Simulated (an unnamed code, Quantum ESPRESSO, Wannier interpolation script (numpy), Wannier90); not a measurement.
# Spin Hall response of Cr, part 2 of 2

Aim: the intrinsic spin Hall conductivity of Cr and its change with filling.

Quantum ESPRESSO and Wannier90; PBE, plane waves, spinors with spin–orbit coupling; Wannier interpolation.

So far. Step 2 (SCF on spinors): The moments are lost.

**7. Sums over the zone**

Level of this step: Wannier interpolation of PBE plane-wave DFT on spinors with spin-orbit coupling, PseudoDojo norm-conserving fully relativistic potentials; rigid bands, intrinsic parts; majority spin along the axis (Wannier interpolation script (numpy)).

Now the model is summed over the zone. Several meshes show the convergence; the finer ones use the symmetry of the state to skip equivalent points.

A script takes Wannier90's subspace and gauge as they are, with no iterations of its own, and reads the exact spin matrices. Pairs of states closer than 0.02 eV are damped in the spin and orbital sums (the key broadening serves the optics alone). Meshes are rounded to multiples of the Wannier mesh, and the results are averaged over the point group, which imposes its zeros and equalities. The key l_leaves_out drops the listed p shells from the orbital operator. Vectors are given as (σ_yz, σ_zx, σ_xy). The axis is that of the majority spin, which the programs print as a positive magnetization (up less down electrons); the magnetic moment of electrons points against their spin, so papers that count along it give the other sign.

berry.in

```
seed = w
model = wannier90
reduce_mesh = true
fermi_energy = 18.93237
temperature = 300
threads = 2
electrons = 6
meshes = 42 42 42  84 84 84  126 126 126
outer_window = 10.83 69.52
frozen_window = 10.83 21.93
l_leaves_out = 2  # p shells of the metals
broadening = 0.05
```

Run with:

```sh
$ python berry.py berry.in
```

The program printed:

```text
Wannier interpolation of Berry-phase quantities

 bands 38, functions 18, k-points 343 (7 7 7), neighbours 12
 states in the outer window: 30 to 36; frozen: 10 to 12
 subspace: Omega_I = 11.1767 A^2 [...]; least singular value of the projections 1.70e-01; [...]; share on the trial orbitals 0.9933
 total spread 19.8756 A^2
   n      centre (A)                     spread (A^2)
   1    0.0000    0.0000    0.0000     1.7576
   2    0.0000    0.0000    0.0000     1.7576
   3    0.0000    0.0000    0.0000     1.6979
   4    0.0000    0.0000    0.0000     1.6979
   5    0.0000    0.0000    0.0000     1.6979
   6    0.0000    0.0000    0.0000     1.6979
[...]
sums are averaged over 96 operations of the point group (48 with time reversal)
 Fermi level of the model for 6 electrons at 300 K: 18.8922 eV (-40 meV from the typed one)
 model ready after 6 s

 anomalous Hall conductivity at the Fermi level (S/cm)
   mesh            T = 0: yz          zx          xy    |  T: yz          zx          xy       seconds   points summed
   42   42   42          0.0         0.0         0.0  |         0.0         0.0         0.0      18.3     74088
   84   84   84          0.0         0.0         0.0  |         0.0         0.0         0.0       6.5     24696
  126  126  126          0.0         0.0         0.0  |         0.0         0.0         0.0      17.2     66885
 mesh 42 42 42: spin Hall z:xy x:yz y:zx    -163.5    -163.5    -163.5; orbital    3655.8    3655.8    3655.8; Nernst   0.000   0.000   0.000
 mesh 84 84 84: spin Hall z:xy x:yz y:zx    -160.6    -160.6    -160.6; orbital    3656.6    3656.6    3656.6; Nernst   0.000   0.000   0.000
 mesh 126 126 126: spin Hall z:xy x:yz y:zx    -161.0    -161.0    -161.0; orbital    3656.4    3656.4    3656.4; Nernst   0.000   0.000   0.000
 largest part removed by the averaging on the shifted mesh 42 42 42 (noise of model and mesh): ahc 0, shc 6, ohc 31

 at the Fermi level, T = 300 K: states below 6.000, density of states 0.673 /eV a cell
[...]
plasma energies xx yy zz (eV):    6.534    6.534    6.534
[...]
spin Hall conductivity ((hbar/e) S/cm); rows current, columns field
   x         0.0        0.0        0.0
             0.0        0.0     -161.0
             0.0      161.0        0.0
   y         0.0        0.0      161.0
             0.0        0.0        0.0
          -161.0        0.0        0.0
   z         0.0     -161.0        0.0
           161.0        0.0        0.0
             0.0        0.0        0.0
 orbital (atom-centred) Hall conductivity ((hbar/e) S/cm); rows current, columns field
   x         0.0        0.0        0.0
             0.0        0.0     3656.4
             0.0    -3656.4        0.0
   y         0.0        0.0    -3656.4
             0.0        0.0        0.0
          3656.4        0.0        0.0
   z         0.0     3656.4        0.0
         -3656.4        0.0        0.0
             0.0        0.0        0.0
[...]
done after 48 s
```

Run time: 49 s. Hardware: 2 threads of Arm Neoverse V2, shared host; peak memory 0.49 GiB.

The model could not be held against a path, so its sums are not taken as properties.

Numbers from this step:

| Item | Value |
| --- | --- |
| least singular value of the projections | 0.1701 |

**8. Spin Hall conductivity by postw90**

postw90 gives one component by its own formula, as a check of size and sign.

w.win

```
(the same file with)
berry = true
berry_task = shc
shc_method = qiao
berry_kmesh = 21 21 21
shc_alpha = 1
shc_beta = 2
shc_gamma = 3
kubo_adpt_smr = false
kubo_smr_fixed_en_width = 0.1
fermi_energy_min = 17.9324
fermi_energy_max = 19.9324
fermi_energy_step = 0.1
```

Run with:

```sh
$ OMP_NUM_THREADS=1 mpirun -n 2 postw90.x w > shc.out
```

The program printed:

```text
[excerpt: banners, tables of k-points and intermediate centres left out]
                                    SYSTEM
                                    ------
                              Lattice Vectors (Ang)
                    a_1    -1.441950   1.441950   1.441950
                    a_2     1.441950  -1.441950   1.441950
                    a_3     1.441950   1.441950  -1.441950
                   Unit Cell Volume:      11.99252  (Ang^3)
                        Reciprocal-Space Vectors (Ang^-1)
                    b_1    -0.000000   2.178711   2.178711
                    b_2     2.178711  -0.000000   2.178711
                    b_3     2.178711   2.178711  -0.000000
 *----------------------------------------------------------------------------*
 |   Site       Fractional Coordinate          Cartesian Coordinate (Ang)     |
 +----------------------------------------------------------------------------+
 | cr   1   0.00000   0.00000   0.00000   |    0.00000   0.00000   0.00000    |
 *----------------------------------------------------------------------------*
 *-------------------------------- POSTW90 -----------------------------------*
 |  Number of Wannier Functions               :                18             |
 |  Number of electrons per state             :                 1             |
 |  Scissor shift applied to conduction bands :             0.000             |
 |  Number of valence bands                   :       not defined             |
 |  Fermi energy     :      21 steps from   17.932 to   19.932 eV             |
 |  Output verbosity (1=low, 5=high)          :                 1             |
 |  Timing Level (1=low, 5=high)              :                 1             |
 |  Optimisation (0=memory, 3=speed)          :                 3             |
[... cut ...]
 +----------------------------------------------------------------------------+
 | Completeness relation is fully satisfied [Eq. (B1), PRB 56, 12847 (1997)]  |
 +----------------------------------------------------------------------------+
 |                  b_k Vectors (Ang^-1) and Weights (Ang^2)                  |
 |                  ----------------------------------------                  |
 |            No.         b_k(x)      b_k(y)      b_k(z)        w_b           |
 |            ---        --------------------------------     --------        |
 +----------------------------------------------------------------------------+
 |                           b_k Directions (Ang^-1)                          |
 |                           -----------------------                          |
 |            No.           x           y           z                         |
 |            ---        --------------------------------                     |
 +----------------------------------------------------------------------------+
 Reading restart information from file w.chk :
 written on   at 19:40:35 ... done
 Reading overlaps from w.mmn in get_AA_R
 Reading spin matrices from w.spn in get_SS_R : Created
 Reading spin matrices from w.spn in get_SHC_R : Created
 Reading overlaps from w.mmn in get_SHC_R
 Properties calculated in module  b e r r y
   * Spin Hall Conductivity
     Qiao's SHC (Phys.Rev.B 98.214402)
     Fermi energy scan
 Calculation started
 Interpolation grid: 21 21 21
 Using fixed smearing
       fixed smearing width    0.100 eV
 Output data files related to Spin Hall conductivity:
   * w-shc-fermiscan.dat
 All done: postw90 exiting
```

T = 0 K, mesh [21, 21, 21]. The spin Hall conductivity, z:xy by shift of the Fermi energy, zero at the Fermi energy typed for the model:

| shift of the Fermi energy (eV) | spin Hall conductivity, z:xy ((hbar/e) S/cm) |
| --- | --- |
| -1.000 | -152 |
| -0.900 | -170 |
| -0.800 | -350 |
| -0.700 | -171 |
| -0.600 | -177 |
| -0.500 | -151 |
| -0.400 | -183 |
| -0.300 | -197 |
| -0.200 | -134 |
| -0.100 | -153 |
| 0.000 | -97.8 |
| 0.100 | -198 |
| 0.200 | -116 |
| 0.300 | -152 |
| 0.400 | -80.6 |
| 0.500 | -67 |
| 0.600 | -45.5 |
| 0.700 | -188 |
| 0.800 | -181 |
| 0.900 | 23.7 |
| 1.000 | 220 |

The scan is centred on the Fermi energy typed for the model. At zero temperature and on this coarse mesh it is a rough check.

**9. Results**

* Hall conductivities: none obtained

What this shows: No Hall value is taken from this chain: the model could not be checked on a path, as told above.

[Logs and program files are shortened in this print: banners, set-up blocks, solver, clock and traceback lines can be left out without a mark of their own.]

[Logs are printed without paths, hosts, clocks, repeated set-up lines and the standing remarks that a program may print on its own settings, such as how far it seeks lower states.]

[Hosts, paths, dates, database ids (printed as entryN), source tags and the programs' standing remarks are cut or masked in the printed files.]

[Where a cell is said to come from a database of computed structures, the database is the Materials Project.]

[Lattice constants of own cells that a recipe calls measured were typed without a cited source.]

[This study's Quantum ESPRESSO runs used version 7.5.]
